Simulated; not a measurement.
# Charge state −1 of C_Si in SiC (F-43m)

How does the lattice of SiC (F-43m) respond to C_Si at charge −1, and which states lie at the filling edge? The model is a cell of 54 host atoms with 1 Si taken out and 1 C put in.

Program: an electronic-structure code. Level of theory: plane-wave PAW DFT, r2SCAN; relaxation and single points of a defect supercell at fixed charge in a uniform background. Results are calculated unless marked as measured.

**1. The starting structure**

The cell holds 54 atoms: 26 Si and 28 C. Its edges and angles: a = 9.242 Å, b = 9.242 Å, c = 9.242 Å, α = 60.0°, β = 60.0°, γ = 60.0°. It derives from SiC (space group F-43m). Nearest the centre at fractional (0.333, 0.667, 0.667): C35 at 0.00 Å, C30 at 1.89 Å, C34 at 1.89 Å, C36 at 1.89 Å, C18 at 1.89 Å, Si25 at 3.08 Å, Si23 at 3.08 Å, Si13 at 3.08 Å. The cell carries charge −1.

Known beforehand: the electronic dielectric constant, 7.06, and the static one, 10.43, computed on the host (DFPT, PBEsol, on the r2SCAN cell), and a cell off the functional's own equilibrium shifts the ionic part.

The cell's shortest repeat is 9.2 Å.

Spin is on, and the cell's moment is fixed at 1 μB.

**2. Relaxing the atoms, r2SCAN**

Random displacements of about 0.05 Å break the site symmetry at the start, so that the relaxation can reach a distorted minimum if there is one. Forces are taken on a 2×2×2 shifted mesh. The cell holds 1 electron more than the neutral one, with a uniform background that keeps it neutral on the whole. The electron count is odd, so at least one spin is unpaired; this run locks the moment at 1 μB.

qm1_M1.relax/input.yaml

```yaml
crystal:
  lattice:
    - [0.0, 6.53488873, 6.53488873]
    - [6.53488873, 0.0, 6.53488873]
    - [6.53488873, 6.53488873, 0.0]
  atoms:
    - { symbol: Si, position: [0.0, 0.0, 0.0] }
    - { symbol: C, position: [0.08333333, 0.08333333, 0.08333333] }
    - { symbol: Si, position: [0.0, 0.0, 0.33333333] }
    - { symbol: C, position: [0.08333333, 0.08333333, 0.41666667] }
    - { symbol: Si, position: [0.0, 0.0, 0.66666667] }
    - { symbol: C, position: [0.08333333, 0.08333333, 0.75] }
    - { symbol: Si, position: [0.0, 0.33333333, 0.0] }
    - { symbol: C, position: [0.08333333, 0.41666667, 0.08333333] }
    - { symbol: Si, position: [0.0, 0.33333333, 0.33333333] }
    - { symbol: C, position: [0.08333333, 0.41666667, 0.41666667] }
    - { symbol: Si, position: [0.0, 0.33333333, 0.66666667] }
    - { symbol: C, position: [0.08333333, 0.41666667, 0.75] }
    - { symbol: Si, position: [0.0, 0.66666667, 0.0] }
    - { symbol: C, position: [0.08333333, 0.75, 0.08333333] }
    - { symbol: Si, position: [0.0, 0.66666667, 0.33333333] }
    - { symbol: C, position: [0.08333333, 0.75, 0.41666667] }
    - { symbol: Si, position: [0.0, 0.66666667, 0.66666667] }
    - { symbol: C, position: [0.08333333, 0.75, 0.75] }
    - { symbol: Si, position: [0.33333333, 0.0, 0.0] }
    - { symbol: C, position: [0.41666667, 0.08333333, 0.08333333] }
    - { symbol: Si, position: [0.33333333, 0.0, 0.33333333] }
    - { symbol: C, position: [0.41666667, 0.08333333, 0.41666667] }
    - { symbol: Si, position: [0.33333333, 0.0, 0.66666667] }
    - { symbol: C, position: [0.41666667, 0.08333333, 0.75] }
    - { symbol: Si, position: [0.33333333, 0.33333333, 0.0] }
    - { symbol: C, position: [0.41666667, 0.41666667, 0.08333333] }
    - { symbol: Si, position: [0.33333333, 0.33333333, 0.33333333] }
    - { symbol: C, position: [0.41666667, 0.41666667, 0.41666667] }
    - { symbol: Si, position: [0.33333333, 0.33333333, 0.66666667] }
    - { symbol: C, position: [0.41666667, 0.41666667, 0.75] }
    - { symbol: Si, position: [0.33333333, 0.66666667, 0.0] }
    - { symbol: C, position: [0.41666667, 0.75, 0.08333333] }
    - { symbol: Si, position: [0.33333333, 0.66666667, 0.33333333] }
    - { symbol: C, position: [0.41666667, 0.75, 0.41666667] }
    - { symbol: C, position: [0.33333333, 0.66666667, 0.66666667] }
    - { symbol: C, position: [0.41666667, 0.75, 0.75] }
    - { symbol: Si, position: [0.66666667, 0.0, 0.0] }
    - { symbol: C, position: [0.75, 0.08333333, 0.08333333] }
    - { symbol: Si, position: [0.66666667, 0.0, 0.33333333] }
    - { symbol: C, position: [0.75, 0.08333333, 0.41666667] }
    - { symbol: Si, position: [0.66666667, 0.0, 0.66666667] }
    - { symbol: C, position: [0.75, 0.08333333, 0.75] }
    - { symbol: Si, position: [0.66666667, 0.33333333, 0.0] }
    - { symbol: C, position: [0.75, 0.41666667, 0.08333333] }
    - { symbol: Si, position: [0.66666667, 0.33333333, 0.33333333] }
    - { symbol: C, position: [0.75, 0.41666667, 0.41666667] }
    - { symbol: Si, position: [0.66666667, 0.33333333, 0.66666667] }
    - { symbol: C, position: [0.75, 0.41666667, 0.75] }
    - { symbol: Si, position: [0.66666667, 0.66666667, 0.0] }
    - { symbol: C, position: [0.75, 0.75, 0.08333333] }
    - { symbol: Si, position: [0.66666667, 0.66666667, 0.33333333] }
    - { symbol: C, position: [0.75, 0.75, 0.41666667] }
    - { symbol: Si, position: [0.66666667, 0.66666667, 0.66666667] }
    - { symbol: C, position: [0.75, 0.75, 0.75] }
  host:
    repeats: [3, 3, 3]
    atoms:
      - { symbol: Si, position: [0.0, 0.0, 0.0] }
      - { symbol: C, position: [0.25, 0.25, 0.25] }
total_charge: -1
basis:
  ecutwfc: 500
  xc_grid: 2
hamiltonian:
  xc: r2scan
  pseudopotentials: { kind: paw, paw: { folder: soft_1 } }
kpoints:
  mp_grid: { grid: [2, 2, 2], shift: [0.5, 0.5, 0.5] }
magnetization:
  spin_polarized: true
  initial_magnetization: 1
  spin_locking: { lock_magnetization: hard }
scf:
  occupations: { method: fixed }
  max_iter: 80
output:
  forces: true
  charged_corrections:
    epsilon: 7.06
    static_epsilon: 10.43
    defect_position: [0.333333, 0.666667, 0.666667]
relax:
  f_tol: 0.02
  max_steps: 80
  random_displacement: { amplitude: 0.05, seed: 1925 }
checkpoint:
  write: "../qm1_M1.relax.run"
  compress: false
  write_wavefunctions: true
  write_every: 100000
```

The run is started by

```
$ dft run input.yaml --threads 4 --pin off --max-ram 7536MiB --backend cpu --events-out ev --progress --plain --runs-dir out
```

Numbers of over 12 decimals in the logs are rounded to 6 here.

The log of the run:

```text
[... repeated set-up lines and file paths are left out, and long positions are rounded to six places ...]
Warning: This run holds its total moment fixed (magnetization.spin_locking.lock_magnetization: hard) and mixes its density by anderson or broyden (scf.mixing.algorithm, typed or taken by auto). [...]
Engine: dft, x86_64-unknown-linux-gnu
Pseudopotentials: kind: paw
Pseudopotential: Si, paw, valence charge 4, recommended cutoff 500 eV (meta_gga), soft_1/Si.paw
Pseudopotential: C, paw, valence charge 4, recommended cutoff 500 eV (meta_gga), soft_1/C.paw
Functional definition: r2SCAN
  parameter k0 = 0.174
  parameter k1 = 0.065
  parameter a1 = 4.9479
  exchange = r2scan_x(k0 = k0, k1 = k1, a1 = a1)
  correlation = r2scan_c
Crystal: 54 atoms, lattice volume = 558.142 Å³
Basis set: ecut = 500 eV, 14163 PW (Γ), exchange–correlation on 144×144×144 points (8 copies of the dense FFT grid, shifted against one another)
Bands: 163, of which v1, the nominal top of the filled ones, is band 109 counted from 1 (108 counted from 0)
Symmetry: 1 space group operations
k-points: 4 of 8 (time reversal used)
Non-local potential: Si, projectors of the file, l = 0: 2, l = 1: 2, l = 2: 1
Non-local potential: C, projectors of the file, l = 0: 2, l = 1: 2, l = 2: 1
PAW form: soft (Blöchl's): semilocal exchange-correlation on the pseudo side does not see the compensation charge
PAW frozen core: Si, regenerated for the run's functional (the file was generated under x = pbe(κ = 0.804, μ = 0.219515), c = pbe(β = 0.066725))
PAW frozen core: C, regenerated for the run's functional (the file was generated under x = pbe(κ = 0.804, μ = 0.219515), c = pbe(β = 0.066725))
PAW one-centre angular grid: Si, 302 points (default); XC on 160 Gauss nodes
PAW one-centre angular grid: C, 302 points (default); XC on 219 of its mesh's 2255 points in the sphere
Initial density: superposition of atomic densities (chi_scale 0.1, normalization cell)
Starting moments: Σ|m| = 1 μB on 54 of 54 sites
Initial wavefunctions: pseudopotential atomic-orbital guess
Functional: x = r2scan, c = r2scan; τ floored in thin density (d = 2e-4 eV/Å³)
SCF iter   1: F=—  HF=-23693.881922 eV  |F-HF|=—  |Δ(HF+E_count)|=         —  Δρ=7.07e-2 (↑6.95e-2 ↓7.07e-2)  dr2=1.35e2  dr2_τ=3.61e0  dr2_m=4.59e-3  M=1.000 μB ∫|m|=1.000 μB  β_m=1.20  ethr=3.10e-3  ⟨swp⟩=5.0  Hψ=4568  notcnv=0  defer=408
preconditioner: auto → Resta (q_TF=auto, 2.331 Å⁻¹)  ε∞=3.9  [insulator: Δε(μ)=0.294 eV  Ē_g=13.569 eV  n_scr=112 (ndim 8)  ℏωp=23.2 eV  f_vac=0.000  ε∞_Penn≈3.9]
spin=Collinear: Resta preconditioning applied to the charge; magnetization (m = ρ↑ − ρ↓) channel mixes plain (no charge-response kernel on spin).
SCF iter   2: F=—  HF=-23667.831783 eV  |F-HF|=—  |Δ(HF+E_count)|=    2.61e1  Δρ=4.10e-2 (↑4.09e-2 ↓4.10e-2)  dr2=4.40e1  dr2_τ=1.86e-1  dr2_m=1.03e-4  M=1.000 μB ∫|m|=1.014 μB  β_m=1.20  ethr=3.10e-3  ⟨swp⟩=3.0  Hψ=2297  notcnv=0  defer=414  κ⁻¹=1.0e0(r=1)
SCF iter   3: F=—  HF=-23659.766306 eV  |F-HF|=—  |Δ(HF+E_count)|=    8.07e0  Δρ=1.60e-2 (↑1.60e-2 ↓1.60e-2)  dr2=4.05e0  dr2_τ=1.77e-2  dr2_m=8.12e-5  M=1.000 μB ∫|m|=1.041 μB  β_m=1.20  ethr=3.10e-3  ⟨swp⟩=3.0  Hψ=2071  notcnv=0  defer=413  κ⁻¹=6.3e-2(r=2)
SCF iter   4: F=—  HF=-23660.088704 eV  |F-HF|=—  |Δ(HF+E_count)|=   3.22e-1  Δρ=1.03e-2 (↑1.03e-2 ↓1.03e-2)  dr2=1.35e0  dr2_τ=7.44e-3  dr2_m=4.48e-5  M=1.000 μB ∫|m|=1.037 μB  β_m=1.20  ethr=1.87e-3  ⟨swp⟩=2.9  Hψ=1830  notcnv=0  defer=419  κ⁻¹=5.0e-3(r=3)
SCF iter   5: F=—  HF=-23660.300736 eV  |F-HF|=—  |Δ(HF+E_count)|=   2.12e-1  Δρ=2.17e-3 (↑2.16e-3 ↓2.17e-3)  dr2=8.28e-2  dr2_τ=8.07e-4  dr2_m=5.02e-5  M=1.000 μB ∫|m|=1.029 μB  β_m=1.20  ethr=6.21e-4  ⟨swp⟩=3.0  Hψ=1701  notcnv=0  defer=418  κ⁻¹=3.3e-4(r=4)
SCF iter   6: F=—  HF=-23660.310357 eV  |F-HF|=—  |Δ(HF+E_count)|=   9.62e-3  Δρ=6.46e-4 (↑6.11e-4 ↓6.46e-4)  dr2=6.49e-3  dr2_τ=5.54e-5  dr2_m=2.60e-5  M=1.000 μB ∫|m|=1.033 μB  β_m=1.20  ethr=3.82e-5  ⟨swp⟩=2.2  Hψ=1584  notcnv=0  defer=420  κ⁻¹=3.9e-5(r=5)
SCF iter   7: F=—  HF=-23660.310969 eV  |F-HF|=—  |Δ(HF+E_count)|=   6.13e-4  Δρ=4.80e-4 (↑4.80e-4 ↓4.73e-4)  dr2=2.66e-3  dr2_τ=2.11e-5  dr2_m=1.42e-6  M=1.000 μB ∫|m|=1.031 μB  β_m=1.20  ethr=2.99e-6  ⟨swp⟩=3.0  Hψ=2183  notcnv=0  defer=420  κ⁻¹=7.8e-6(r=6)
SCF iter   8: F=—  HF=-23660.311893 eV  |F-HF|=—  |Δ(HF+E_count)|=   9.24e-4  Δρ=1.13e-4 (↑9.69e-5 ↓1.13e-4)  dr2=1.74e-4  dr2_τ=1.40e-6  dr2_m=3.30e-6  M=1.000 μB ∫|m|=1.031 μB  β_m=1.20  ethr=1.23e-6  ⟨swp⟩=2.0  Hψ=1588  notcnv=0  defer=420  κ⁻¹=1.1e-6(r=7)
SCF iter   9: F=—  HF=-23660.311979 eV  |F-HF|=—  |Δ(HF+E_count)|=   8.60e-5  Δρ=4.62e-5 (↑4.38e-5 ↓4.62e-5)  dr2=4.11e-5  dr2_τ=2.69e-7  dr2_m=2.51e-7  M=1.000 μB ∫|m|=1.031 μB  β_m=1.20  ethr=8.03e-8  ⟨swp⟩=3.0  Hψ=1843  notcnv=0  defer=420  κ⁻¹=3.1e-7(r=8)
SCF iter  10: F=—  HF=-23660.311982 eV  |F-HF|=—  |Δ(HF+E_count)|=   3.17e-6  Δρ=1.71e-5 (↑1.71e-5 ↓1.70e-5)  dr2=4.31e-6  dr2_τ=2.46e-8  dr2_m=1.24e-7  M=1.000 μB ∫|m|=1.031 μB  β_m=1.20  ethr=4.61e-9  ⟨swp⟩=4.0  Hψ=3724  notcnv=0  κ⁻¹=1.3e-7(r=8)
SCF iter  11: F=-23660.311981 eV  HF=-23660.311982 eV  |F-HF|=2.96e-7  |Δ(HF+E_count)|=   4.00e-7  Δρ=9.94e-6 (↑9.78e-6 ↓9.94e-6)  dr2=1.52e-6  dr2_τ=9.25e-9  dr2_m=1.27e-8  M=1.000 μB ∫|m|=1.031 μB  ethr=1.98e-9  ⟨swp⟩=3.0  Hψ=2832  notcnv=0
SCF 1 converged in 11 iterations: F = -23660.311981 eV  dr2 = 1.52e-6
  greatest PAW one-centre occupation: 0.667 electrons in one spin orbital (limit 2), on the C atom at site 9 (counted from 0), in its partial waves of l = 0
relax step   1: F+E_penalty+E_count = -23660.31198136 eV  Δ(F+E_penalty+E_count) = +0.000e0 eV  max|allowed force component| = 2.410e0 eV/Å  Δτ_max = 0.0000 Å  (11 SCF iters, dr2 threshold 1.00e-5 eV, accepted)
[... the SCF cycles and remarks between the steps are left out from here to the last step ...]
relax step   2: F+E_penalty+E_count = -23662.18509769 eV  Δ(F+E_penalty+E_count) = -1.873e0 eV  max|allowed force component| = 1.374e0 eV/Å  Δτ_max = 0.1374 Å  (7 SCF iters, dr2 threshold 1.00e-4 eV, accepted)
relax step   3: F+E_penalty+E_count = -23662.84638895 eV  Δ(F+E_penalty+E_count) = -6.613e-1 eV  max|allowed force component| = 1.010e-1 eV/Å  Δτ_max = 0.1013 Å  (7 SCF iters, dr2 threshold 1.00e-4 eV, accepted)
relax step   4: F+E_penalty+E_count = -23662.85026351 eV  Δ(F+E_penalty+E_count) = -3.875e-3 eV  max|allowed force component| = 2.176e-2 eV/Å  Δτ_max = 0.0092 Å  (8 SCF iters, dr2 threshold 6.38e-7 eV, accepted)
SCF iter   1: F=—  HF=-23662.850566 eV  |F-HF|=—  |Δ(HF+E_count)|=         —  Δρ=5.53e-5 (↑5.36e-5 ↓5.53e-5)  dr2=1.14e-4  dr2_τ=1.74e-5  dr2_m=5.72e-8  M=1.000 μB ∫|m|=1.029 μB  β_m=1.20  ethr=6.28e-7  ⟨swp⟩=4.1  Hψ=2636  notcnv=0  defer=419
SCF iter   2: F=—  HF=-23662.850561 eV  |F-HF|=—  |Δ(HF+E_count)|=   5.38e-6  Δρ=3.76e-5 (↑3.74e-5 ↓3.76e-5)  dr2=4.61e-5  dr2_τ=5.69e-8  dr2_m=4.40e-9  M=1.000 μB ∫|m|=1.029 μB  β_m=1.20  ethr=5.23e-8  ⟨swp⟩=1.5  Hψ=1372  notcnv=0  defer=401  κ⁻¹=1.0e0(r=1)
SCF iter   3: F=—  HF=-23662.850327 eV  |F-HF|=—  |Δ(HF+E_count)|=   2.33e-4  Δρ=1.87e-5 (↑1.87e-5 ↓1.87e-5)  dr2=9.36e-6  dr2_τ=1.96e-8  dr2_m=5.17e-10  M=1.000 μB ∫|m|=1.029 μB  β_m=1.20  ethr=2.12e-8  ⟨swp⟩=2.0  Hψ=1530  notcnv=0  defer=384  κ⁻¹=1.6e-1(r=2)
SCF iter   4: F=—  HF=-23662.850326 eV  |F-HF|=—  |Δ(HF+E_count)|=   1.34e-6  Δρ=7.19e-6 (↑7.16e-6 ↓7.19e-6)  dr2=1.35e-6  dr2_τ=3.08e-9  dr2_m=2.52e-10  M=1.000 μB ∫|m|=1.029 μB  β_m=1.20  ethr=4.31e-9  ⟨swp⟩=2.0  Hψ=1572  notcnv=0  defer=384  κ⁻¹=5.3e-3(r=3)
SCF iter   5: F=—  HF=-23662.850326 eV  |F-HF|=—  |Δ(HF+E_count)|=   2.13e-8  Δρ=2.53e-6 (↑2.52e-6 ↓2.53e-6)  dr2=1.31e-7  dr2_τ=1.36e-9  dr2_m=2.20e-10  M=1.000 μB ∫|m|=1.029 μB  β_m=1.20  ethr=6.20e-10  ⟨swp⟩=2.0  Hψ=1786  notcnv=0  defer=384  κ⁻¹=1.2e-3(r=4)
SCF iter   6: F=-23662.850326 eV  HF=-23662.850326 eV  |F-HF|=1.78e-10  |Δ(HF+E_count)|=   2.01e-8  Δρ=1.59e-6 (↑1.59e-6 ↓1.58e-6)  dr2=5.11e-8  dr2_τ=1.77e-10  dr2_m=2.56e-11  M=1.000 μB ∫|m|=1.029 μB  ethr=4.61e-11  ⟨swp⟩=3.5  Hψ=3037  notcnv=0
SCF 5 converged in 6 iterations: F = -23662.850326 eV  dr2 = 5.11e-8
relax step   5: F+E_penalty+E_count = -23662.85032577 eV  Δ(F+E_penalty+E_count) = -6.226e-5 eV  max|allowed force component| = 1.427e-2 eV/Å  Δτ_max = 0.0016 Å  (6 SCF iters, accepted)
NSCF: frozen V_eff on 4 k-points
the band table was solved once a step of the walk had ended and its energy, with any forces and stress, was formed, with the checks that follow a solve (7549 applications of the Hamiltonian). They found nothing against the state; [...]
iter 1 solved again at ethr=2.37e-11 eV; its pass at ethr=3.10e-3 eV (dr2=5.14e-8 eV) is discarded
SCF iter   1: F=—  HF=-23662.850326 eV  |F-HF|=—  |Δ(HF+E_count)|=         —  Δρ=1.59e-6 (↑1.59e-6 ↓1.58e-6)  dr2=5.13e-8  dr2_τ=1.76e-10  dr2_m=2.50e-11  M=1.000 μB ∫|m|=1.029 μB  β_m=1.20  ethr=2.37e-11  ⟨swp⟩=1.0  Hψ=3640  notcnv=0
SCF iter   2: F=-23662.850326 eV  HF=-23662.850326 eV  |F-HF|=2.98e-9  |Δ(HF+E_count)|=   2.64e-9  Δρ=1.16e-6 (↑1.16e-6 ↓1.16e-6)  dr2=2.73e-8  dr2_τ=9.32e-11  dr2_m=2.34e-12  M=1.000 μB ∫|m|=1.029 μB  ethr=2.36e-11  ⟨swp⟩=3.0  Hψ=2421  notcnv=0
SCF 6 converged in 2 iterations: F = -23662.850326 eV  dr2 = 2.73e-8
NSCF: frozen V_eff on 4 k-points
the band table was solved once a step of the walk had ended and its energy, with any forces and stress, was formed, with the checks that follow a solve (4841 applications of the Hamiltonian). They found nothing against the state; [...]
SCF converged after 2 iterations
Stability not checked: this state was not tested for a lower state beside it, because the mixer in use, unlike msr1, does not test its closes by its own steps (another_mixer; see scf.mixing.algorithm and scf.lower_state_search)
Magnetization: 1.0000 μB (109.0000 up, 108.0000 down)
Absolute magnetization: 1.0332 μB (∫|ρ↑−ρ↓|, with the PAW one-centre terms)
Spin contamination: 0.0008 ħ² per cell (⟨S²⟩ above its minimum at these occupations)
Per-site moments (μB) at R_I (Å): [(0.00441327, 0.777716), (0.00173792, 0.777857), (0.00449626, 0.777857), [... 51 left out ...]
Free energy (F): -23662.850326 eV
Harris-Foulkes:  -23662.850326 eV  (|F-HF|=2.98e-9)
Internal energy: -23662.850326 eV  (E = F + TS)
E sigma→0 (E₀):  -23662.850326 eV
Fermi energy:    11.706995 (↑ 11.931756, ↓ 9.167872) eV
--- Per-component energies (eV) ---
  E_band       = 659.675245
  E_kinetic    = 3641.971319
  E_local      = -2654.739499  (includes V_loc(G=0)·N_el)
  E_nonlocal   = 1188.812082
  E_hartree    = 892.119319
  E_xc         = -2731.803889
  E_vxc        = -3193.381211  (∫ρ·V_xc dr)
  E_paw        = -16319.056486  (= ΣΔE_a)
  E_vpaw       = -256.982177  (= ΣTr[D̂ρ^β])
  E_aug_tail   = 0.000386  (compensation charges beyond the density's cutoff)
  E_vtau       = 149.755771  (kinetic-family band-sum trace: ∫τ·v_τ [+ j·A + Jᵃ·Aᵃ] dr)
  E_ewald      = -7677.472629
  E_core_change = -2.680929  (= ΣΔE_core)
  E_smearing   = -0.000000  (= −TS)
  E_closure    = 0.000000  (closes the sum)
  E_deformation_potential = -17.847108  (in the stress; not in F)
  Σ components = -23662.850326   (vs F -23662.850326, Δ=0.00e0)
--- Forces (eV/Å), atoms counted from 1 ---
  atom   1  Si    -0.00050190     0.00158971    -0.00126794
  atom   2  C     -0.00129553     0.00141292     0.00260685
  [... 2 atoms left out ...]
  atom   5  Si     0.00054365    -0.00229640     0.00775817
  [... 7 atoms left out ...]
  atom  13  Si     0.00485036     0.00892761    -0.00166061
  [... 4 atoms left out ...]
  atom  18  C      0.00414085     0.00178310     0.00309474
  [... 4 atoms left out ...]
  atom  23  Si    -0.00067236    -0.01245146     0.00035904
  [... 6 atoms left out ...]
  atom  30  C      0.00169937     0.00683085     0.00041429
  atom  31  Si     0.00265300     0.00015219    -0.01345111
  [... 2 atoms left out ...]
  atom  34  C     -0.00424984     0.00225204     0.00973695
  atom  35  C     -0.00818128    -0.00528889    -0.00524682
  atom  36  C     -0.00367786     0.00424860     0.00689293
  [... 16 atoms left out ...]
  atom  53  Si    -0.00550106    -0.00419539    -0.00242820
  [... 1 atom left out ...]
  max |Σ_I F_I| component: 1.67e-3 eV/Å
--- Charged-cell corrections in eV (Makov–Payne, q = -1.000 e, ε = 10.430) ---
  F (periodic)     = -23662.850326  (uncorrected; the corrections below are reported, never added to it)
  E_corr1          = +0.242156  (monopole, q²α_M/2εL)
  F Makov-Payne    = -23662.608170  (F + E_corr1; no measured alignment; for a localised charge, not one spread in a band: unchecked)
  no potential alignment in this run, which stands beside a crystal: run the host's input off dft write-host-input, and read the two finished runs by dft place-levels (neither reads a slab, a wire or a sheet, whose cell leaves a vacuum)
--- Band table (eV; the first three rows and the last of 8) ---
  k-point 0 ↑: bands = ["-6.9665", "-5.9907", "-5.4568", "-5.0299", [... 155 left out ...] "17.6942", "18.0266", "18.0269", "18.2209"]
  k-point 1 ↑: bands = ["-6.6710", "-6.2234", "-5.8453", "-5.5300", [... 155 left out ...] "17.7791", "17.7876", "17.8565", "17.9081"]
  [... further k-points left out ...]
--- Relaxed structure (5 steps of the walk, 5 accepted, 0 SCFs on fresh bases) ---
  F+E_penalty+E_count = -23662.85032577 eV   max|allowed force component| = 1.427e-2 eV/Å
  atoms:
    - { symbol: Si, position: [-0.000470, 5.048184808083343e-6, 0.000273] }
    - { symbol: C, position: [0.082942, 0.083337, 0.083611] }
    [... 2 atoms left out ...]
    - { symbol: Si, position: [0.004433, -0.002757, 0.666043] }
    [... 7 atoms left out ...]
    - { symbol: Si, position: [0.004435, 0.665760, -0.002490] }
    [... 4 atoms left out ...]
    - { symbol: C, position: [0.107391, 0.741951, 0.742240] }
    [... 4 atoms left out ...]
    - { symbol: Si, position: [0.331638, -0.002474, 0.665823] }
    [... 6 atoms left out ...]
    - { symbol: C, position: [0.408055, 0.441305, 0.742232] }
    - { symbol: Si, position: [0.331644, 0.665533, -0.002195] }
    [... 2 atoms left out ...]
    - { symbol: C, position: [0.408016, 0.741969, 0.441616] }
    - { symbol: C, position: [0.332778, 0.666722, 0.666998] }
    - { symbol: C, position: [0.407943, 0.741888, 0.742192] }
    [... 16 atoms left out ...]
    - { symbol: Si, position: [0.663657, 0.665508, 0.665810] }
    [... 1 atom left out ...]
```

Wall time 5.5 min (4 threads of Intel Xeon Platinum 8259CL at 2.50GHz (Skylake/Cascade Lake), shared host); peak memory 3.3 GiB.

The steps of the relaxation:

| step | energy less that of the first step (eV) | largest force component (eV/Å) |
| --- | --- | --- |
| 1 | 0.0000 | 2.4098 |
| 2 | -1.8731 | 1.3742 |
| 3 | -2.5344 | 0.1010 |
| 4 | -2.5383 | 0.0218 |
| 5 | -2.5383 | 0.0143 |

The atoms that moved most (Å, from the sites as typed, ahead of the random displacement, the mean shift of all atoms taken out):

| atom | dx | dy | dz | length |
| --- | --- | --- | --- | --- |
| C34 | 0.108 | 0.108 | -0.106 | 0.186 |
| C30 | 0.108 | -0.106 | 0.108 | 0.185 |
| C18 | -0.106 | 0.108 | 0.107 | 0.185 |
| C36 | -0.107 | -0.107 | -0.107 | 0.185 |
| Si13 | -0.025 | 0.014 | 0.026 | 0.038 |
| Si5 | -0.025 | 0.026 | 0.014 | 0.038 |
| Si51 | 0.026 | 0.014 | -0.025 | 0.038 |
| Si25 | 0.014 | -0.025 | 0.026 | 0.038 |

The largest force component ends at 0.0143 eV/Å, within the tolerance of 0.02 eV/Å. The energy fell by 2.54 eV, counted from the randomly displaced start.

Neighbours of C35 at the end:

| atom | distance (Å) |
| --- | --- |
| C34 | 1.701 |
| C18 | 1.701 |
| C30 | 1.701 |
| C36 | 1.702 |
| Si13 | 3.045 |
| Si5 | 3.045 |
| Si25 | 3.045 |
| Si21 | 3.045 |
| Si51 | 3.045 |
| Si47 | 3.045 |
| Si17 | 3.046 |
| Si29 | 3.046 |
| Si33 | 3.046 |
| Si31 | 3.047 |
| Si23 | 3.047 |
| Si53 | 3.047 |

Among the atoms that came to bonding distance: C18–C35 1.70 Å (from 1.89); C30–C35 1.70 Å (from 1.89); C34–C35 1.70 Å (from 1.89).

(Continued in part 2 of 2.)

[Logs are printed without paths, hosts, clocks, repeated set-up lines and the standing remarks that a program may print on its own settings, such as how far it seeks lower states.]

[Hosts, paths, dates, database ids (printed as entryN), source tags and the programs' standing remarks are cut or masked in the printed files.]

[A defect's name tells the site on which it was built; relaxed atoms can leave that site.]

[For some hosts the program warned that the k-mesh of the response run may be too coarse for force constants and the static dielectric constant; such warnings are not shown here.]
